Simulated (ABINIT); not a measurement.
# CsPbCl3 (Pm-3m): G0W0 with ABINIT, start to end

How does a plane-wave GW calculation on CsPbCl3 (Pm-3m) run from the first input to the gap?

Main program and level: ABINIT 10.8.3; PBE and many-body steps on it, plane waves.

Most raw output is cut from this account.

## 1. Set-up

Symmetry: Pm-3m, No. 221, cubic system. The conventional cell has a = 5.605 Å, b = 5.605 Å, c = 5.605 Å, α = 90.00°, β = 90.00°, γ = 90.00°. Cs has 12 Cl at 3.96 Å nearest. Nearest to Pb lie 6 Cl at 2.80 Å. Nearest to Cl lie 2 Pb at 2.80 Å and 4 Cs at 3.96 Å. Farther neighbours and most contacts between anions are not listed.

The cell and positions come from the Crystallography Open Database and are kept as given unless a step says otherwise.

## 2. Ground state

This step: ABINIT 10.8.3; DFT, PBE with spin-orbit coupling, plane waves, norm-conserving pseudopotentials.

The ground-state density comes first.

The input, run.abi:

```
acell 3*1.0 Angstrom
rprim 
  5.605000000000 0.000000000000 0.000000000000
  0.000000000000 5.605000000000 0.000000000000
  0.000000000000 0.000000000000 5.605000000000
ntypat 3
znucl 55 82 17
natom 5
typat 1 2 3 3 3
xred 
  0.000000000000 0.000000000000 0.000000000000
  0.500000000000 0.500000000000 0.500000000000
  0.500000000000 0.500000000000 0.000000000000
  0.000000000000 0.500000000000 0.500000000000
  0.500000000000 0.000000000000 0.500000000000
pp_dirpath "pseudos"
pseudos "Cs.upf, Pb.upf, Cl.upf"
ecut 32
nspinor 2
ngkpt 4 4 4
nshiftk 1
shiftk 0 0 0
kptopt 1
chksymbreak 0
nband 64
occopt 1
tolvrs 1e-08
nstep 60
prtwf 0
optforces 0
optstress 0
indata_prefix "in"
outdata_prefix "out"
tmpdata_prefix "tmp"
```

Run with:

```bash
$ OMP_NUM_THREADS=1 mpirun -n 4 abinit run.abi > log
```

Wall time 6.9 min (4 MPI ranks of Arm Neoverse V1, shared host); peak memory 0.67 GiB; 27 min of CPU time.

This step gave:

- total energy: -7696.8452 eV
- gap: 0.6969 eV
- k of the valence top: 0.5, 0.5, 0.5
- k of the conduction bottom: 0.5, 0.5, 0.5
- least direct gap: 0.6969 eV

The gap is direct, at (0.500, 0.500, 0.500).

## 3. Bands along the symmetry lines

Levels along a band path, at the cheap level, show where the edges lie and whether the meshes to come will hold them.

run.abi: that of step 2 with these lines changed.

```diff
@@ -19,14 +19,40 @@
 nspinor 2
-ngkpt 4 4 4
-nshiftk 1
-shiftk 0 0 0
-kptopt 1
-chksymbreak 0
-nband 64
-occopt 1
-tolvrs 1e-08
-nstep 60
+iscf -2
+irdden 1
+kptopt 0
+nkpt 26
+kpt 
+  0.00000000 0.00000000 0.00000000
+  0.00000000 0.12500000 0.00000000
+  0.00000000 0.25000000 0.00000000
+  0.00000000 0.37500000 0.00000000
+  0.00000000 0.50000000 0.00000000
+  0.12500000 0.50000000 0.00000000
+  0.25000000 0.50000000 0.00000000
+  0.37500000 0.50000000 0.00000000
+  0.50000000 0.50000000 0.00000000
+  0.37500000 0.37500000 0.00000000
+  0.25000000 0.25000000 0.00000000
+  0.12500000 0.12500000 0.00000000
+  0.00000000 0.00000000 0.00000000
+  0.12500000 0.12500000 0.12500000
+  0.25000000 0.25000000 0.25000000
+  0.37500000 0.37500000 0.37500000
+  0.50000000 0.50000000 0.50000000
+  0.37500000 0.50000000 0.37500000
+  0.25000000 0.50000000 0.25000000
+  0.12500000 0.50000000 0.12500000
+  0.00000000 0.50000000 0.00000000
+  0.50000000 0.50000000 0.50000000
+  0.50000000 0.50000000 0.37500000
+  0.50000000 0.50000000 0.25000000
+  0.50000000 0.50000000 0.12500000
+  0.50000000 0.50000000 0.00000000
+istwfk *1
+nband 68
+nbdbuf 6
+tolwfr 1e-08
+nstep 40
 prtwf 0
-optforces 0
-optstress 0
+prtvol 0
 indata_prefix "in"
```

Elapsed: 8.8 min, on 4 MPI ranks; peak memory 0.94 GiB.

This step gave:

| Quantity | Value |
| --- | --- |
| gap | 0.6966 eV |
| k of the valence top | 0.5, 0.5, 0.5 |
| k of the conduction bottom | 0.5, 0.5, 0.5 |
| least direct gap | 0.6966 eV |

The gap is 0.697 eV, as in the run before at this level.

The electronic bands at the labelled points (eV, zero at the top of the highest filled band):

```csv
point,band 49,band 50,band 51,band 52,band 53,band 54,band 55,band 56
Γ,-2.53,-2.53,-2.53,-2.53,3.31,3.31,4.24,4.24
halfway,-2.59,-2.59,-2.46,-2.46,3.72,3.72,4.06,4.06
X,-2.66,-2.66,-1.71,-1.71,2.61,2.61,4.56,4.56
halfway,-2.45,-2.45,-1.48,-1.48,2.27,2.27,4.08,4.08
M,-2.28,-2.28,-0.83,-0.83,1.63,1.63,3.00,3.00
halfway,-2.48,-2.48,-2.29,-2.29,3.34,3.34,4.25,4.25
Γ,-2.53,-2.53,-2.53,-2.53,3.31,3.31,4.24,4.24
halfway,-2.47,-2.47,-2.13,-2.13,2.90,2.90,4.18,4.18
R,-2.24,-2.24,0.00,0.00,0.70,0.70,2.34,2.34
halfway,-2.41,-2.41,-1.28,-1.28,1.94,1.94,3.59,3.59
X,-2.66,-2.66,-1.71,-1.71,2.61,2.61,4.56,4.56
jump to R,-2.24,-2.24,0.00,0.00,0.70,0.70,2.34,2.34
halfway,-2.27,-2.27,-0.64,-0.64,1.31,1.31,2.66,2.66
M,-2.28,-2.28,-0.83,-0.83,1.63,1.63,3.00,3.00
```

## 4. Empty states on the mesh, 2×2×2 mesh, 404 bands

The sums over transitions need many empty states on a uniform mesh; this step solves for them.

The input, run.abi:

```
acell 3*1.0 Angstrom
rprim 
  5.605000000000 0.000000000000 0.000000000000
  0.000000000000 5.605000000000 0.000000000000
  0.000000000000 0.000000000000 5.605000000000
ntypat 3
znucl 55 82 17
natom 5
typat 1 2 3 3 3
xred 
  0.000000000000 0.000000000000 0.000000000000
  0.500000000000 0.500000000000 0.500000000000
  0.500000000000 0.500000000000 0.000000000000
  0.000000000000 0.500000000000 0.500000000000
  0.500000000000 0.000000000000 0.500000000000
pp_dirpath "pseudos"
pseudos "Cs.upf, Pb.upf, Cl.upf"
ecut 32
nspinor 2
ngkpt 2 2 2
nshiftk 1
shiftk 0 0 0
kptopt 1
chksymbreak 0
iscf -2
irdden 1
istwfk *1
nband 404
nbdbuf 36
tolwfr 1e-09
nstep 60
prtvol 0
indata_prefix "in"
outdata_prefix "out"
tmpdata_prefix "tmp"
```

The job ended after 15 min (4 MPI ranks; peak memory 0.97 GiB; 61 min of CPU time).

This step gave:

```yaml
gap: 0.6966 eV
k_of_the_valence_top: 0.5, 0.5, 0.5
k_of_the_conduction_bottom: 0.5, 0.5, 0.5
least_direct_gap: 0.6966 eV
k_points_computed: 4
lowest_point_of_the_top_converged_band_above_the_valence_top: 46.63 eV
```

On this mesh the gap is 0.697 eV.

## 5. Screening, 2×2×2 mesh, 368 bands, screening to 119.7 eV

The RPA dielectric matrix is built and inverted for each q.

This step: RPA screening on PBE with spin-orbit coupling, plane waves, norm-conserving pseudopotentials.

run.abi: that of step 4 with these lines changed.

```diff
@@ -24,10 +24,11 @@
 chksymbreak 0
-iscf -2
-irdden 1
 istwfk *1
-nband 404
-nbdbuf 36
-tolwfr 1e-09
-nstep 60
-prtvol 0
+occopt 1
+irdwfk 1
+optdriver 3
+nband 368
+ecuteps 4.4
+inclvkb 0
+awtr 1
+symchi 1
 indata_prefix "in"
```

Wall time 4 min (4 MPI ranks); peak memory 5.2 GiB.

Numbers from this step:

```
ε∞ with local fields, on this mesh, along the program's q direction : 23.85
the same without local fields                                       : 26.50
plasma frequency                                                    : 20.18 eV
plane waves in the screening matrix                                 : 515
```

Local fields lower ε∞ by 10 %. On a Γ-centred mesh this coarse the value itself is usually too large, while a short band sum pulls it down.

## 6. Self-energy, 2×2×2 mesh, 368 bands, screening to 119.7 eV

The self-energy is evaluated for the states that the input lists, and the levels follow from it, in one-shot runs by the linearised quasiparticle equation.

This step: G0W0 on PBE with spin-orbit coupling, plane waves, norm-conserving pseudopotentials.

run.abi: that of step 5 with these lines changed.

```diff
@@ -27,8 +27,17 @@
 irdwfk 1
-optdriver 3
+optdriver 4
 nband 368
+gwcalctyp 0
+ecutsigx 32
+symsigma 0
+nkptgw 2
+kptgw 
+  0.5000000000 0.5000000000 0.5000000000
+  0.0000000000 0.0000000000 0.0000000000
+bdgw 
+  47 58
+  49 58
 ecuteps 4.4
-inclvkb 0
-awtr 1
-symchi 1
+irdscr 1
+ppmodel 1
 indata_prefix "in"
```

Elapsed: 7.3 min, on 4 MPI ranks; peak memory 4.3 GiB; 29 min of CPU time.

This step gave:

```yaml
g0w0_gap_on_the_points_computed: 1.871 eV
starting_gap_on_the_mesh: 0.6966 eV
k_of_the_valence_top: 0.5, 0.5, 0.5
k_of_the_conduction_bottom: 0.5, 0.5, 0.5
z_at_the_valence_top: 0.784
z_at_the_conduction_bottom: 0.812
least_direct_g0w0_gap_on_the_computed_points: 1.871 eV
```

The gap on the mesh goes from 0.70 eV to 1.87 eV, a correction of +1.17 eV.

Limits: finite bands, cutoff and mesh; screening head approximate; coarse k mesh. v1 is the top filled band, c1 the lowest empty one. Levels before and after the correction, in eV, zero at the valence-band top of each column:

```csv
,conduction bottom,valence top
Kohn-Sham,0.70,0.00
G0W0,1.87,0.00
```

```csv
,level,energy (eV)
Kohn-Sham,(0.5 0.5 0.5) v6-v3,-2.244
Kohn-Sham,(0.5 0.5 0.5) v2-v1,0.000
Kohn-Sham,(0.5 0.5 0.5) c1-c2,0.697
Kohn-Sham,(0.5 0.5 0.5) c3-c4,2.343
Kohn-Sham,(0.5 0.5 0.5) c5,2.343
Kohn-Sham,(0.5 0.5 0.5) c6,2.343
G0W0,(0.5 0.5 0.5) v6-v3,-2.743
G0W0,(0.5 0.5 0.5) v2-v1,0.000
G0W0,(0.5 0.5 0.5) c1-c2,1.871
G0W0,(0.5 0.5 0.5) c3-c4,3.231
G0W0,(0.5 0.5 0.5) c5,3.214
G0W0,(0.5 0.5 0.5) c6,3.196
```

## 7. Where the time went

Times are wall times on 4 MPI ranks of Arm Neoverse V1, shared host, good to a factor of about two.

```csv
step,time,share,memory (GiB)
ground state,6.9 min,16 %,0.67
bands along the symmetry lines,8.8 min,21 %,0.94
empty states on the mesh,15 min,36 %,0.97
screening,4 min,9 %,5.2
self-energy,7.3 min,17 %,4.3
```

## 8. Outcome

```json
{
 "PBE gap": "0.70 eV, direct",
 "G0W0 gap on the mesh": "1.87 eV",
 "GW settings": "2×2×2 mesh, 368 bands, screening to 119.7 eV, Godby-Needs plasmon pole",
 "known limits": "not at the basis limit; screening head approximate; coarse k mesh"
}
```

What this shows: G0W0 moves the gap on the mesh from 0.70 eV to 1.87 eV (+1.17 eV), with Z of 0.78 and 0.81 at the edges. Local fields lower the RPA ε∞ on this mesh from 26.50 to 23.85; a Γ-centred mesh this coarse tends to raise both, most where the direct gap is narrow, while a short band sum lowers them. Only 2 of the mesh's irreducible points were corrected, so a valley elsewhere could overtake. The dearest step here is «empty states on the mesh». Bands and cutoff are finite, so the gap is not at the basis limit. The miss can reach some tenths of an eV and take either sign; the mesh is an error of its own. In the G0W0 run levels were corrected at 2 k points alone, so a gap called «on the mesh» is the least over those, and an edge elsewhere would be missed. The 2×2×2 mesh is coarse for this cell, which bears on the long-range parts of exchange and screening. This is the ideal cubic cell; many perovskites, halides above all, are cubic only on average, and local tilts or off-centring can widen the gap. The long-wavelength limit of the screening leaves out the non-local commutator, which shifts ε∞.

[Paths, hosts, dates, memory and timing lines, banners, echoed tables and standing remarks are left out of the program output.]

[Logs are printed without paths, hosts, clocks, repeated set-up lines and the standing remarks that a program may print on its own settings, such as how far it seeks lower states.]

[Runs of the session that timed out or met a known fault of the program may be left out.]

[Hosts, paths, dates, database ids (printed as entryN), source tags and the programs' standing remarks are cut or masked in the printed files.]

[G0W0 gaps are taken among the corrected bands and points alone; a level outside them can change the order at an edge.]

[Where the unnamed code stands beside ABINIT at settings called matched, ABINIT's density can come from a denser mesh and the files from another edition; pairs whose starting gaps differed by over 0.03 eV were left out, so agreement reads better than it is.]
